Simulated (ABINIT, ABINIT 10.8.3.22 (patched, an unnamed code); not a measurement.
# H (Cmce): changed settings of a GW run in ABINIT

What do changed inputs do to GW on H (Cmce)?

Calculated with ABINIT 10.8.3.22 (patched build); PBEsol and many-body steps on it, plane waves.

**1. Starting point**

The structure is orthorhombic, space group Cmce (No. 64). Conventional cell: a = 5.247 Å, b = 5.134 Å, c = 4.142 Å, α = 90.00°, β = 90.00°, γ = 90.00°. Nearest to H lie 1 H at 0.74 Å.

The cell and positions are those that the Materials Project relaxed with its own functionals (PBE, PBE+U or r2SCAN), kept fixed.

**2. Screening, 4×4×2 mesh, 38 bands, screening to 114.3 eV**

This step: ABINIT 10.8.3.22 (patched build); RPA screening on PBEsol, plane waves, norm-conserving pseudopotentials.

The RPA dielectric matrix is built and inverted for each q.

File run.abi:

```
acell 3*1.0 Angstrom
rprim 
  2.623481379900 -2.566904816800 0.000000000000
  2.623481379900 2.566904816800 0.000000000000
  0.000000000000 0.000000000000 4.141818000000
ntypat 1
znucl 1
natom 4
typat 1 1 1 1
xred 
  0.953295630000 0.046704370000 0.068508890000
  0.453295630000 0.546704370000 0.431491110000
  0.546704370000 0.453295630000 0.568508890000
  0.046704370000 0.953295630000 0.931491110000
pp_dirpath "pseudos"
pseudos "H.upf"
ecut 32
ngkpt 4 4 2
nshiftk 1
shiftk 0 0 0
kptopt 1
chksymbreak 0
istwfk *1
occopt 1
irdwfk 1
optdriver 3
nband 38
ecuteps 4.2
inclvkb 2
awtr 1
symchi 1
indata_prefix "in"
outdata_prefix "out"
tmpdata_prefix "tmp"
```

On the command line:

```bash
> abinit run.abi > log
```

The program printed:

```text
.Version 10.8.3.22 of ABINIT. v10.8.2 released Aug 2026.

 Symmetries : space group Cm c a (# 64); Bravais oC (1-face-center ortho.)
[... echo of the input left out ...]
== DATASET  1 ==================================================================
-   mpi_nproc: 1, omp_nthreads: -1 (-1 if OMP is not activated)

--- !DatasetInfo
iteration_state: {dtset: 1, }
dimensions: {natom: 4, nkpt: 14, mband: 38, nsppol: 1, nspinor: 1, nspden: 1, mpw: 3296, }
cutoff_energies: {ecut:  32.0, pawecutdg:  -1.0, }
electrons: {nelect:   4.00000000E+00, charge:   0.00000000E+00, occopt:   1.00000000E+00, tsmear:   1.00000000E-02, }

 SCREENING: Calculation of the susceptibility and dielectric matrices

 Based on a program developped by R.W. Godby, V. Olevano, G. Onida, and L. Reining.
 Incorporated in ABINIT by V. Olevano, G.-M. Rignanese, and M. Torrent.
.Using double precision arithmetic ; gwpc =  8

[... cell and pseudopotentials left out ...]
--------------------------------------------------------------------------------

 ==== K-mesh for the wavefunctions ====
 Number of points in the irreducible wedge :    14
[... list of points left out ...]
 Together with  8 symmetry operations and time-reversal symmetry
 yields    32 points in the full Brillouin Zone.

 ==== Q-mesh for the screening function ====
 Number of points in the irreducible wedge :    14
[... list of points left out ...]
 Together with  8 symmetry operations and time-reversal symmetry
 yields    32 points in the full Brillouin Zone.

 setmesh: FFT mesh size selected  =    30x   30x   30
          total number of points  =        27000

 vcoul_init : cutoff-mode = AUXILIARY_FUNCTION
 q-points for optical limit:   1
     1)      0.000010    0.000020    0.000030

- screening: taking advantage of time-reversal symmetry
- Maximum band index for partially occupied states nbvw = 2
- Remaining bands to be divided among processors   nbcw = 36
- Number of bands treated by each node ~36

 Number of electrons calculated from density =    4.0000; Expected =    4.0000
 average of density, n =  0.010626
 r_s =    2.8218
 omega_plasma =    9.9434 [eV]

 calculating chi0 at frequencies [eV] :
  1    0.000000E+00    0.000000E+00
  2    0.000000E+00    9.943354E+00

--------------------------------------------------------------------------------
  q-point number  1        q = ( 0.000000, 0.000000, 0.000000) [r.l.u.]
--------------------------------------------------------------------------------
[... chi0 elements left out ...]
 For q-point:  0.000010 0.000020 0.000030
  dielectric constant =   1.3815
  dielectric constant without local fields =   1.5012

  Average fulfillment of the sum rule on Im[epsilon] for q-point    1 :     74.68  [%]
[... wings left out ...]
  q-point number  2        q = ( 0.250000, 0.000000, 0.000000) [r.l.u.]
--------------------------------------------------------------------------------
[... chi0 elements left out ...]
  Average fulfillment of the sum rule on Im[epsilon] for q-point    2 :     88.05  [%]

 [... 12 further q-points ...]
```

It took 10 s on 1 MPI rank of Intel Xeon Platinum 8375C at 2.90GHz (Ice Lake), shared host; peak memory 0.3 GiB.

This step gave:

* ε∞ with local fields, on this mesh, along the program's q direction: 1.381
* the same without local fields: 1.501
* plasma frequency: 9.943 eV
* plane waves in the screening matrix: 155

Local fields lower ε∞ by 8 %. On a Γ-centred mesh this coarse the value itself is usually too large, while a short band sum pulls it down.

**3. Base**

The self-energy is evaluated for the states that the input lists, and the levels follow from it, in one-shot runs by the linearised quasiparticle equation.

This step: G0W0 on PBEsol, plane waves, norm-conserving pseudopotentials.

Edit run.abi of step 2 so:

```diff
@@ -25,8 +25,17 @@
 irdwfk 1
-optdriver 3
+optdriver 4
 nband 38
+gwcalctyp 0
+ecutsigx 32
+symsigma 1
+nkptgw 2
+kptgw 
+  0.0000000000 0.0000000000 0.0000000000
+  0.5000000000 0.0000000000 0.5000000000
+bdgw 
+  1 4
+  1 4
 ecuteps 4.2
-inclvkb 2
-awtr 1
-symchi 1
+irdscr 1
+ppmodel 1
 indata_prefix "in"
```

On the command line:

```bash
> abinit run.abi > log
```

The program printed:

```text
.Version 10.8.3.22 of ABINIT. v10.8.2 released Aug 2026.

 Symmetries : space group Cm c a (# 64); Bravais oC (1-face-center ortho.)
[... echo of the input left out ...]
== DATASET  1 ==================================================================
-   mpi_nproc: 1, omp_nthreads: -1 (-1 if OMP is not activated)

--- !DatasetInfo
iteration_state: {dtset: 1, }
dimensions: {natom: 4, nkpt: 14, mband: 38, nsppol: 1, nspinor: 1, nspden: 1, mpw: 3296, }
cutoff_energies: {ecut:  32.0, pawecutdg:  -1.0, }
electrons: {nelect:   4.00000000E+00, charge:   0.00000000E+00, occopt:   1.00000000E+00, tsmear:   1.00000000E-02, }

 SIGMA: Calculation of the GW corrections

 Based on a program developped by R.W. Godby, V. Olevano, G. Onida, and L. Reining.
 Incorporated in ABINIT by V. Olevano, G.-M. Rignanese, and M. Torrent.
.Using double precision arithmetic ; gwpc =  8

[... cell and pseudopotentials left out ...]
--------------------------------------------------------------------------------

 ==== K-mesh for the wavefunctions ====
 Number of points in the irreducible wedge :    14
[... list of points left out ...]
 Together with  8 symmetry operations and time-reversal symmetry
 yields    32 points in the full Brillouin Zone.

 ==== Q-mesh for screening function ====
 Number of points in the irreducible wedge :    14
[... list of points left out ...]
 Together with  8 symmetry operations and time-reversal symmetry
 yields    32 points in the full Brillouin Zone.

 vcoul_init : cutoff-mode = AUXILIARY_FUNCTION
 q-points for optical limit:   1
     1)      0.000010    0.000020    0.000030
 setmesh: FFT mesh size selected  =    36x   36x   40
          total number of points  =        51840

 Number of electrons calculated from density =    4.0000; Expected =    4.0000
 average of density, n =  0.010626
 r_s =    2.8218
 omega_plasma =    9.9434 [eV]

 === KS Band Gaps ===
  >>>> For spin  1
   Minimum direct gap =   9.7715 [eV], located at k-point      :   0.5000  0.0000  0.5000
   Fundamental gap    =   9.1479 [eV], Top of valence bands at :   0.0000  0.0000  0.0000
                                       Bottom of conduction at :   0.5000  0.0000  0.5000
 SIGMA fundamental parameters:
 PLASMON POLE MODEL  1
 number of plane-waves for SigmaX                 3251
 number of plane-waves for SigmaC and W            155
 number of plane-waves for wavefunctions          3251
 number of bands                                    38
 number of independent spin polarizations            1
 number of spinorial components                      1
 number of k-points in IBZ                          14
 number of q-points in IBZ                          14
 number of symmetry operations                       8
 number of k-points in BZ                           32
 number of q-points in BZ                           32
 number of frequencies for dSigma/dE                 9
 frequency step for dSigma/dE [eV]                0.25
 number of omega for Sigma on real axis              0
 max omega for Sigma on real axis  [eV]           0.00
 zcut for avoiding poles [eV]                     0.10

 EPSILON^-1 parameters (SCR file):
 dimension of the eps^-1 matrix on file            155
 dimension of the eps^-1 matrix used               155
 number of plane-waves for wavefunctions          3251
 number of bands                                    38
 number of q-points in IBZ                          14
 number of frequencies                               2
 number of real frequencies                          1
 number of imag frequencies                          1

 matrix elements of self-energy operator (all in [eV])

 Perturbative Calculation

--- !SelfEnergy_ee
iteration_state: {dtset: 1, }
kpoint     : [   0.000,    0.000,    0.000, ]
spin       : 1
KS_gap     :   11.299
QP_gap     :   17.658
Delta_QP_KS:    6.359
data: !SigmaeeData |
     Band     E0 <VxcDFT>   SigX SigC(E0)      Z dSigC/dE  Sig(E)    E-E0       E
        1 -10.164 -10.554 -16.615   1.232   0.858  -0.166 -14.696  -4.142 -14.306
        2  -8.345 -12.528 -18.089   1.156   0.861  -0.161 -16.321  -3.793 -12.139
        3   2.953  -6.473  -2.230  -1.430   0.912  -0.096  -3.907   2.566   5.519
        4   4.260  -6.867  -3.237  -1.473   0.905  -0.105  -4.915   1.951   6.211

--- !SelfEnergy_ee
iteration_state: {dtset: 1, }
kpoint     : [   0.500,    0.000,    0.500, ]
spin       : 1
KS_gap     :    9.771
QP_gap     :   15.660
Delta_QP_KS:    5.888
data: !SigmaeeData |
     Band     E0 <VxcDFT>   SigX SigC(E0)      Z dSigC/dE  Sig(E)    E-E0       E
        1  -8.969 -11.881 -17.638   1.189   0.860  -0.163 -15.808  -3.927 -12.896
        2  -8.969 -11.881 -17.638   1.189   0.860  -0.163 -15.808  -3.927 -12.896
        3   0.802  -5.191  -1.695  -1.366   0.921  -0.086  -3.230   1.961   2.763
        4   0.802  -5.191  -1.695  -1.366   0.921  -0.086  -3.230   1.961   2.763

== END DATASET(S) ==============================================================
================================================================================

 -outvars: echo values of variables after computation  --------
           etotal      0.0000000000E+00
            nband          38
             nkpt          14
          spgroup          64
 [... the other variables as echoed above ...]

 Calculation completed.
```

It took 7.8 s on 1 MPI rank; peak memory 0.32 GiB.

Numbers from this step:

```yaml
g0w0_gap_on_the_points_computed: 14.90 eV
starting_gap_on_the_mesh: 9.148 eV
k_of_the_valence_top: 0, 0, 0
k_of_the_conduction_bottom: 0.5, 0, 0.5
z_at_the_valence_top: 0.861
z_at_the_conduction_bottom: 0.921
least_direct_g0w0_gap_on_the_computed_points: 15.66 eV
```

The gap on the mesh goes from 9.15 eV to 14.90 eV, a correction of +5.75 eV.

**4. Scissors in G**

Edit run.abi of step 3 so:

```diff
@@ -40,2 +40,3 @@
 ppmodel 1
+mbpt_sciss 1.0 eV
 indata_prefix "in"
```

On the command line:

```bash
> abinit run.abi > log
```

The program printed:

```text
.Version 10.8.3.22 of ABINIT. v10.8.2 released Aug 2026.

 Symmetries : space group Cm c a (# 64); Bravais oC (1-face-center ortho.)
[... echo of the input left out ...]
== DATASET  1 ==================================================================
-   mpi_nproc: 1, omp_nthreads: -1 (-1 if OMP is not activated)

--- !DatasetInfo
iteration_state: {dtset: 1, }
dimensions: {natom: 4, nkpt: 14, mband: 38, nsppol: 1, nspinor: 1, nspden: 1, mpw: 3296, }
cutoff_energies: {ecut:  32.0, pawecutdg:  -1.0, }
electrons: {nelect:   4.00000000E+00, charge:   0.00000000E+00, occopt:   1.00000000E+00, tsmear:   1.00000000E-02, }

 SIGMA: Calculation of the GW corrections

 Based on a program developped by R.W. Godby, V. Olevano, G. Onida, and L. Reining.
 Incorporated in ABINIT by V. Olevano, G.-M. Rignanese, and M. Torrent.
.Using double precision arithmetic ; gwpc =  8

[... cell and pseudopotentials left out ...]
--------------------------------------------------------------------------------

 ==== K-mesh for the wavefunctions ====
 Number of points in the irreducible wedge :    14
[... list of points left out ...]
 Together with  8 symmetry operations and time-reversal symmetry
 yields    32 points in the full Brillouin Zone.

 ==== Q-mesh for screening function ====
 Number of points in the irreducible wedge :    14
[... list of points left out ...]
 Together with  8 symmetry operations and time-reversal symmetry
 yields    32 points in the full Brillouin Zone.

 vcoul_init : cutoff-mode = AUXILIARY_FUNCTION
 q-points for optical limit:   1
     1)      0.000010    0.000020    0.000030
 setmesh: FFT mesh size selected  =    36x   36x   40
          total number of points  =        51840

 Number of electrons calculated from density =    4.0000; Expected =    4.0000
[...]
max omega for Sigma on real axis  [eV]           0.00
 zcut for avoiding poles [eV]                     0.10
 scissor energy [eV]                              1.00

 EPSILON^-1 parameters (SCR file):
 dimension of the eps^-1 matrix on file            155
 dimension of the eps^-1 matrix used               155
 number of plane-waves for wavefunctions          3251
 number of bands                                    38
 number of q-points in IBZ                          14
 number of frequencies                               2
 number of real frequencies                          1
 number of imag frequencies                          1

 matrix elements of self-energy operator (all in [eV])

 Perturbative Calculation

--- !SelfEnergy_ee
iteration_state: {dtset: 1, }
kpoint     : [   0.000,    0.000,    0.000, ]
spin       : 1
KS_gap     :   11.299
QP_gap     :   17.718
Delta_QP_KS:    6.420
data: !SigmaeeData |
     Band     E0 <VxcDFT>   SigX SigC(E0)      Z dSigC/dE  Sig(E)    E-E0       E
        1 -10.164 -10.554 -16.615   1.257   0.859  -0.164 -14.679  -4.124 -14.288
        2  -8.345 -12.528 -18.089   1.184   0.862  -0.160 -16.301  -3.774 -12.119
        3   2.953  -6.473  -2.230  -1.440   0.913  -0.096  -3.827   2.646   5.600
[...]
--- !SelfEnergy_ee
iteration_state: {dtset: 1, }
kpoint     : [   0.500,    0.000,    0.500, ]
spin       : 1
KS_gap     :    9.771
QP_gap     :   15.714
Delta_QP_KS:    5.942
data: !SigmaeeData |
     Band     E0 <VxcDFT>   SigX SigC(E0)      Z dSigC/dE  Sig(E)    E-E0       E
[...]
3   0.802  -5.191  -1.695  -1.373   0.921  -0.086  -3.157   2.034   2.836
        4   0.802  -5.191  -1.695  -1.373   0.921  -0.086  -3.157   2.034   2.836

== END DATASET(S) ==============================================================
================================================================================

 -outvars: echo values of variables after computation  --------
           etotal      0.0000000000E+00
            nband          38
             nkpt          14
          spgroup          64
 [... the other variables as echoed above ...]

 Calculation completed.
```

Wall time 7.4 s (1 MPI rank); peak memory 0.32 GiB.

Numbers from this step:

- G0W0 gap on the points computed: 14.96 eV
- starting gap on the mesh: 9.148 eV
- k of the valence top: 0, 0, 0
- k of the conduction bottom: 0.5, 0, 0.5
- Z at the valence top: 0.862
- Z at the conduction bottom: 0.921
- least direct G0W0 gap on the computed points: 15.71 eV

**5. Contour deformation on a plasmon-pole file**

Edit run.abi of step 4 so:

```diff
@@ -27,3 +27,3 @@
 nband 38
-gwcalctyp 0
+gwcalctyp 2
 ecutsigx 32
@@ -39,4 +39,2 @@
 irdscr 1
-ppmodel 1
-mbpt_sciss 1.0 eV
 indata_prefix "in"
```

On the command line:

```bash
> abinit run.abi > log
```

The program printed:

```text
.Version 10.8.3.22 of ABINIT. v10.8.2 released Aug 2026.

 Symmetries : space group Cm c a (# 64); Bravais oC (1-face-center ortho.)
================================================================================
 Values of the parameters that define the memory need of the present run
     intxc =       0    ionmov =       0      iscf =       7    lmnmax =       3
     lnmax =       3     mgfft =      40  mpssoang =       2    mqgrid =    3001
     natom =       4  nloc_mem =       1    nspden =       1   nspinor =       1
    nsppol =       1      nsym =       8    n1xccc =       0    ntypat =       1
    occopt =       1   xclevel =       2
-    mband =          38        mffmem =           1         mkmem =          14
       mpw =        3296          nfft =       51840          nkpt =          14
================================================================================
  Rough estimation (10% accuracy) of disk space for files :
================================================================================

--------------------------------------------------------------------------------
------------- Echo of variables that govern the present computation ------------
--------------------------------------------------------------------------------
 -outvars: echo values of preprocessed input variables --------
            acell      1.8897261259E+00  1.8897261259E+00  1.8897261259E+00 Bohr

             bdgw           1       4       1       4
      chksymbreak           0
             ecut      3.20000000E+01 Hartree
          ecuteps      4.20000000E+00 Hartree
         ecutsigx      3.20000000E+01 Hartree
          ecutwfn      3.20000000E+01 Hartree
-          fftalg         112
        gwcalctyp           2
           irdscr           1
[...]
1)      0.000010    0.000020    0.000030
 setmesh: FFT mesh size selected  =    36x   36x   40
          total number of points  =        51840

 Number of electrons calculated from density =    4.0000; Expected =    4.0000
 average of density, n =  0.010626
 r_s =    2.8218
 omega_plasma =    9.9434 [eV]

 === KS Band Gaps ===
  >>>> For spin  1
   Minimum direct gap =   9.7715 [eV], located at k-point      :   0.5000  0.0000  0.5000
   Fundamental gap    =   9.1479 [eV], Top of valence bands at :   0.0000  0.0000  0.0000
                                       Bottom of conduction at :   0.5000  0.0000  0.5000
 SIGMA fundamental parameters:
 CONTOUR DEFORMATION
 number of plane-waves for SigmaX                 3251
 number of plane-waves for SigmaC and W            155
 number of plane-waves for wavefunctions          3251
 number of bands                                    38
 number of independent spin polarizations            1
 number of spinorial components                      1
 number of k-points in IBZ                          14
 number of q-points in IBZ                          14
 number of symmetry operations                       8
 number of k-points in BZ                           32
 number of q-points in BZ                           32
 number of frequencies for dSigma/dE                 9
 frequency step for dSigma/dE [eV]                0.25
 number of omega for Sigma on real axis              0
 max omega for Sigma on real axis  [eV]           0.00
 zcut for avoiding poles [eV]                     0.10

 EPSILON^-1 parameters (SCR file):
 dimension of the eps^-1 matrix on file            155
 dimension of the eps^-1 matrix used               155
 number of plane-waves for wavefunctions          3251
 number of bands                                    38
 number of q-points in IBZ                          14
 number of frequencies                               2
 number of real frequencies                          1
 number of imag frequencies                          1

 matrix elements of self-energy operator (all in [eV])

 Perturbative Calculation

--- !ERROR
message: |
    Fatal error

--- from the log ---
Fatal error
```

It took 1.1 s on 1 MPI rank; peak memory 0.12 GiB.

The run stopped with an error after 1.1 s.

The fault put into this input: contour deformation on a plasmon-pole file.

**6. The runs together**

Times are wall times on 1 MPI rank of Intel Xeon Platinum 8375C at 2.90GHz (Ice Lake), shared host, good to a factor of about two. A run's time includes the screening step that it read.

| run | mesh | bands | screening cutoff (eV) | DFT gap (eV) | gap on the mesh (eV) | direct (eV) | ε∞ used | time |
| --- | --- | --- | --- | --- | --- | --- | --- | --- |
| base | 4×4×2 | 38 | 114.3 | 9.148 | 14.902 | 15.659 | 1.38 | 18 s |
| scissors in G | 4×4×2 | 38 | 114.3 | 9.148 | 14.955 | 15.713 | 1.38 | 18 s |

**7. What came out**

| Item | Value |
| --- | --- |
| base | 14.902 eV |
| scissors in G | 14.955 eV |
| known limits | not at the basis limit; coarse k mesh |

**Reading.** Scissors in G: +0.053 eV against base (keys changed: mbpt_sciss). Bands and cutoff are finite, so the gap is not at the basis limit. The miss can reach some tenths of an eV and take either sign; the mesh is an error of its own. In the G0W0 runs levels were corrected at 2 k points alone, so a gap called «on the mesh» is the least over those, and an edge elsewhere would be missed. The 4×4×2 mesh is coarse for this cell, which bears on the long-range parts of exchange and screening.

[Paths, hosts, dates, memory and timing lines, banners, echoed tables and standing remarks are left out of the program output.]

[Logs are printed without paths, hosts, clocks, repeated set-up lines and the standing remarks that a program may print on its own settings, such as how far it seeks lower states.]

[Runs of the session that timed out or met a known fault of the program may be left out.]

[Hosts, paths, dates, database ids (printed as entryN), source tags and the programs' standing remarks are cut or masked in the printed files.]

[G0W0 gaps are taken among the corrected bands and points alone; a level outside them can change the order at an edge.]

[Where the unnamed code stands beside ABINIT at settings called matched, ABINIT's density can come from a denser mesh and the files from another edition; pairs whose starting gaps differed by over 0.03 eV were left out, so agreement reads better than it is.]
